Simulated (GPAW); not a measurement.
## SrCl2: convergence and level of theory in optics

Aim: to see which settings the spectrum of SrCl2 depends on, and what each costs.

Calculated with GPAW 26.7.0; DFT, PBE, plane-wave PAW (GPAW data sets), scalar-relativistic, RPA, optical limit.

### 1. Starting point

It takes space group Fm-3m (No. 225, cubic). The conventional cell has a = 6.977 Å, b = 6.977 Å, c = 6.977 Å, α = 90.00°, β = 90.00°, γ = 90.00°. Nearest to Sr lie 8 Cl at 3.02 Å. Nearest to Cl lie 4 Sr at 3.02 Å. Farther neighbours and most contacts between anions are not listed.

### 2. Ground state

First the ground state: is it a metal or has it a gap?

This step: DFT, PBE, plane-wave PAW (GPAW data sets), scalar-relativistic, ground state (GPAW 26.7.0).

gs.py reads:

```python
from ase import Atoms
from ase.dft.bandgap import bandgap
from gpaw import GPAW, PW, FermiDirac

atoms = Atoms(['Sr', 'Cl', 'Cl'],
              cell=[[0.000000000000, 3.488350000000, 3.488350000000],
                    [3.488350000000, 0.000000000000, 3.488350000000],
                    [3.488350000000, 3.488350000000, 0.000000000000]],
              scaled_positions=[[0.000000000000, 0.000000000000, 0.000000000000],
                                [0.750000000000, 0.750000000000, 0.750000000000],
                                [0.250000000000, 0.250000000000, 0.250000000000]],
              pbc=[True, True, True])
atoms.calc = GPAW(mode=PW(500), xc='PBE', kpts={'size': (6, 6, 6), 'gamma': True},
                  occupations=FermiDirac(0.05), maxiter=150, txt='gs.txt')
print('energy (eV)', atoms.get_potential_energy())
print('Fermi level (eV)', atoms.calc.get_fermi_level())
print('valence electrons', atoms.calc.get_number_of_electrons())
print('gap (eV)', bandgap(atoms.calc, output=None)[0])
print('direct gap (eV)', bandgap(atoms.calc, direct=True, output=None)[0])
atoms.calc.write('gs.gpw')
```

The run is started by

```bash
$ OMP_NUM_THREADS=1 python gs.py
```

Numbers of over 12 decimals in the logs are rounded to 6 here.

The program printed:

```text
__  _  _
 | _ |_)|_||  |
 |__||  | ||/\| - 26.7.0

Versions:
  Python: 3.12.14
  ASE:    3.29.0
  Numpy:  2.5.5
  Scipy:  1.18.1
  Libxc:  7.0.0

Input parameters:
  mode=PW(ecut=500.0),
  kpts=MonkhorstPack(size=(6, 6, 6), gamma=True),
  maxiter=150,
  occupations=Occupations(name='fermi-dirac', width=0.05, fixmagmom=False),
  xc=XC(name='PBE')

Diagonalizing LCAO Hamiltonian
Converting LCAO to pw mode

[...]
|         11 |         1.345 |     2.000 |
|         12 |         7.025 |     0.000 |

Gap: 5.346 eV
Transition (v -> c):
  (s=0, k=12, n=11, [0.50, 0.50, 0.00]) -> (s=0, k=0, n=12, [0.00, 0.00, 0.00])
Direct/indirect transitions are different
Direct gap: 5.521 eV
Transition at: (s=0, k=12, n=11, [0.50, 0.50, 0.00])

--- standard output ---
energy (eV) -12.766364
Fermi level (eV) 3.850994
valence electrons 24.0
gap (eV) 5.345544
direct gap (eV) 5.520842
[key lines of the parts left out:]
Converged in 8 steps
Free energy:     -12.766364
dipole moment: (-27.394538, -27.394538, -27.394538)  # |e|*Ang
```

Wall time 9.8 s (1 thread of Arm Neoverse V1, shared host); peak memory 0.16 GiB.

This step gave:

| Property | Result |
| --- | --- |
| energy | -12.77 eV |
| Fermi energy | 3.851 eV |
| gap on the k-mesh | 5.346 eV |
| direct gap on the mesh | 5.521 eV |
| electrons | 24 |

There is a gap, 5.35 eV on this mesh (points off the mesh can give less), so no carriers' term is needed.

### 3. Bands for the response

The response needs many more empty bands than the density does.

This step: DFT, PBE, plane-wave PAW (GPAW data sets), scalar-relativistic, bands at fixed density (GPAW 26.7.0).

nscf.py reads:

```python
from ase.dft.bandgap import bandgap
from gpaw import GPAW, FermiDirac

calc = GPAW('gs.gpw').fixed_density(kpts={'size': (8, 8, 8), 'gamma': True}, nbands=59, convergence={'bands': 53},
                                    occupations=FermiDirac(0.001), txt='nscf.txt')
print('gap (eV)', bandgap(calc, output=None)[0])
print('direct gap (eV)', bandgap(calc, direct=True, output=None)[0])
print('top band over the Fermi level (eV)', min(calc.get_eigenvalues(kpt=k)[52] for k in range(len(calc.get_ibz_k_points()))) - calc.get_fermi_level())
calc.write('full.gpw', mode='all')
```

The run is started by

```bash
$ OMP_NUM_THREADS=1 python nscf.py
```

The program printed:

```text
Diagonalizing LCAO Hamiltonian
Converting LCAO to pw mode
convergence criteria:
- Maximum integral of absolute [eigenst]ate change: 4e-08 eV^2 / valence electron
maximum number of iterations: 150

SCF iterations
|iter     |      energy | eigst |  dens |
|iter:   1||             | +3.76 |       |
|iter:   2||             | +2.48 |       |
|iter:   3||             | +1.43 |       |
[...]
|iter:  11||             | -6.34 |       |
|iter:  12||             | -7.00 |       |
|iter:  13||             | -7.43c|       |
SCF steps: 13
  __  _  _
 | _ |_)|_||  |
 |__||  | ||/\| - 26.7.0

Versions:
  Python: 3.12.14
  ASE:    3.29.0
  Numpy:  2.5.5
  Scipy:  1.18.1
  Libxc:  7.0.0

Input parameters:
  mode=PW(ecut=500.0),
  convergence={'bands': 53},
  gpts=array([27, 27, 27]),
  kpts=MonkhorstPack(size=(8, 8, 8), gamma=True),
  maxiter=150,
  nbands=59,
  occupations=Occupations(name='fermi-dirac', width=0.001, fixmagmom=False),
  parallel={},
  xc=XC(name='PBE')

--- standard output ---
gap (eV) 5.345544
direct gap (eV) 5.520842
top band over the Fermi level (eV) 28.847806
```

Wall time 98 s (1 thread); peak memory 0.23 GiB.

### 4. Dielectric function, RPA

Transitions between filled and empty bands, summed over the zone, give the optical response, so mesh, band count and broadening shape it.

The induced potential is part of this response.

This step: DFT, PBE, plane-wave PAW (GPAW data sets), scalar-relativistic, RPA, optical limit (GPAW 26.7.0).

df.py reads:

```python
from gpaw.response.df import DielectricFunction

df = DielectricFunction('full.gpw', frequencies={'type': 'nonlinear', 'domega0': 0.03, 'omega2': 8},
                        ecut=60,
                        eta=0.15,
                        nbands=53,
                        txt='df.txt')
for direction in ['x']:
    df.get_dielectric_function(xc='RPA', direction=direction, filename=f'df_{direction}.csv')
```

The run is started by

```bash
$ OMP_NUM_THREADS=1 python df.py
```

The program printed:

```text
Using integrator: PointIntegrator
NonLinearFrequencyDescriptor(from 0.000 to 65.973 eV, 499 points)
Nonperiodic BCs:  [False False False]
Using integrator: PointIntegrator
NonLinearFrequencyDescriptor(from 0.000 to 65.973 eV, 499 points)
Nonperiodic BCs:  [False False False]

Calculating chi0 body with:
    Ground state adapter containing:
    Number of spins: 1
    Number of kpoints: 512
    Number of irreducible kpoints: 29
    Number of completely occupied states: 12
    Number of partially occupied states: 12

    Linear response parametrization:
    q_c: [0.0, 0.0, 0.0]
[...]
Calculating chi0 optical extensions with:
    Ground state adapter containing:
    Number of spins: 1
    Number of kpoints: 512
    Number of irreducible kpoints: 29
    Number of completely occupied states: 12
    Number of partially occupied states: 12

    Linear response parametrization:
    Number of frequency points: 499
    Planewave cutoff: 60.0
    Number of bands: 53
    Number of planewaves: 89
    Broadening (eta): 0.15
Integrating chi0 head and wings.

Symmetries of q_c:
    Direct symmetries (Uq -> q): 48
    Indirect symmetries (TUq -> q): 0
In total 48 allowed symmetries.

29 groups of equivalent kpoints. 94.3359375% reduction.

Integral kind: spectral function wings
```

The job ended after 18 s (1 thread; peak memory 0.4 GiB).

Read-outs, printed or worked out from the files:

```
electronic dielectric constant ε∞, mean over x, y and z (by symmetry where fewer were run) : 2.716
main peak of Im epsilon, first axis                                                        : 7.663 eV
```

Values under the direct gap are tails of Lorentzian lines. The Im ε, E ∥ x by photon energy; read off at these points:

```
photon energy (eV)  Im ε, E ∥ x
              0.00            0
              0.50      0.00287
              1.00      0.00588
              1.50      0.00916
              2.00       0.0129
              2.50       0.0174
              3.00       0.0231
              3.50       0.0306
              4.00       0.0413
              4.50       0.0579
              5.00       0.0883
              5.50        0.179
              6.00        0.640
              6.50         1.27
              7.00         2.10
              7.50         4.30
              7.67         4.93
              8.00         4.52
              8.50         3.74
              9.00         2.44
              9.50         2.85
              9.75         2.97
             10.00         2.63
             10.50         1.68
             11.00         1.42
             11.50         1.48
             12.00         1.42
             12.50         1.39
             13.00         1.51
             13.50         1.22
             14.00         1.13
             14.50         1.03
             15.00         1.09
             15.50        0.989
             16.00         1.24
             16.50         1.21
             17.00        0.919
             17.50        0.799
             18.00         1.00
             18.50        0.929
             19.00        0.825
             19.50        0.642
             20.00        0.698
             20.50        0.606
             21.00        0.628
             21.50        0.653
```

The Im ε, E ∥ x has its highest peak at 7.67 eV. 

### 5. ALDA kernel

The adiabatic LDA kernel adds short-range exchange and correlation to the response; in crystals it binds no excitons.

This step: DFT, PBE, plane-wave PAW (GPAW data sets), scalar-relativistic, linear-response TDDFT with the ALDA kernel, optical limit (GPAW 26.7.0).

df.py, as its differences from that of step 4:

```diff
@@ -8,2 +8,2 @@
 for direction in ['x']:
-    df.get_dielectric_function(xc='RPA', direction=direction, filename=f'df_{direction}.csv')
+    df.get_dielectric_function(xc='ALDA', direction=direction, filename=f'df_{direction}.csv')
```

The run is started by

```bash
$ OMP_NUM_THREADS=1 python df.py
```

The program printed:

```text
Using integrator: PointIntegrator
NonLinearFrequencyDescriptor(from 0.000 to 65.973 eV, 499 points)
Nonperiodic BCs:  [False False False]
Using integrator: PointIntegrator
NonLinearFrequencyDescriptor(from 0.000 to 65.973 eV, 499 points)
Nonperiodic BCs:  [False False False]

Calculating chi0 body with:
    Ground state adapter containing:
    Number of spins: 1
    Number of kpoints: 512
    Number of irreducible kpoints: 29
    Number of completely occupied states: 12
    Number of partially occupied states: 12

    Linear response parametrization:
    q_c: [0.0, 0.0, 0.0]
[...]
Calculating chi0 optical extensions with:
    Ground state adapter containing:
    Number of spins: 1
    Number of kpoints: 512
    Number of irreducible kpoints: 29
    Number of completely occupied states: 12
    Number of partially occupied states: 12

    Linear response parametrization:
    Number of frequency points: 499
    Planewave cutoff: 60.0
    Number of bands: 53
    Number of planewaves: 89
    Broadening (eta): 0.15
Integrating chi0 head and wings.

Symmetries of q_c:
    Direct symmetries (Uq -> q): 48
    Indirect symmetries (TUq -> q): 0
In total 48 allowed symmetries.

29 groups of equivalent kpoints. 94.3359375% reduction.

Integral kind: spectral function wings
```

It took 21 s on 1 thread; peak memory 1 GiB.

Read-outs, printed or worked out from the files:

- electronic dielectric constant ε∞, mean over x, y and z (by symmetry where fewer were run): 2.858
- main peak of Im epsilon, first axis: 7.607 eV

The runs together. The Im ε by photon energy; read off at these points:

```
photon energy (eV)  base run  ALDA kernel
              0.00         0            0
              0.50   0.00287      0.00324
              1.00   0.00588      0.00664
              1.50   0.00916       0.0104
              2.00    0.0129       0.0146
              2.50    0.0174       0.0198
              3.00    0.0231       0.0263
              3.50    0.0306       0.0351
              4.00    0.0413       0.0476
              4.50    0.0579       0.0674
              5.00    0.0883        0.104
              5.50     0.179        0.216
              6.00     0.640        0.815
              6.50      1.27         1.59
              7.00      2.10         2.78
              7.50      4.30         5.38
              7.61      4.86         5.74
              7.67      4.93         5.60
              8.00      4.52         4.77
              8.50      3.74         3.76
              9.00      2.44         2.58
              9.50      2.85         3.00
              9.75      2.97         3.00
             10.00      2.63         2.43
             10.50      1.68         1.53
             11.00      1.42         1.46
             11.50      1.48         1.54
             12.00      1.42         1.51
             12.50      1.39         1.51
             13.00      1.51         1.63
             13.50      1.22         1.20
             14.00      1.13         1.20
             14.50      1.03         1.10
             15.00      1.09         1.25
             15.50     0.989         1.19
             16.00      1.24         1.49
             16.50      1.21         1.25
             17.00     0.919        0.950
             17.50     0.799        0.859
             18.00      1.00         1.02
             18.50     0.929        0.844
             19.00     0.825        0.811
             19.50     0.642        0.656
             20.00     0.698        0.728
             20.50     0.606        0.619
             21.00     0.628        0.681
             21.50     0.653        0.728
```

ε∞ goes from 2.72 to 2.86 and the main peak goes from 7.66 to 7.61 eV, at about the same cost with the bands' step included (this step alone took 21 s, against 18 s).

The Im ε (base run) has its highest peak at 7.67 eV. 

### 6. Results

```yaml
electronic_dielectric_constant_eps_infinity_mean_over_x_y_and_z_by_symmetry_where_fewer_were_run_rpa: 2.72
main_peak_of_im_epsilon_first_axis: 7.66 eV
```

What this shows: ε∞ moves in “ALDA kernel” (+5 %). On the mesh the gap is 5.35 eV and the least direct gap 5.52 eV, so on this mesh the band edges lie at different points. In the base spectrum excitons and phonon-assisted transitions are missing; PBE gaps are as a rule too small, which pulls the onset down and ε∞ up. The sum runs over mesh points, so small or evenly spaced maxima can still be ripples of the mesh.

[Machine, clock and banner lines and Python warnings are left out of the logs.]

[Logs are printed without paths, hosts, clocks, repeated set-up lines and the standing remarks that a program may print on its own settings, such as how far it seeks lower states.]

[Hosts, paths, dates, database ids (printed as entryN), source tags and the programs' standing remarks are cut or masked in the printed files.]
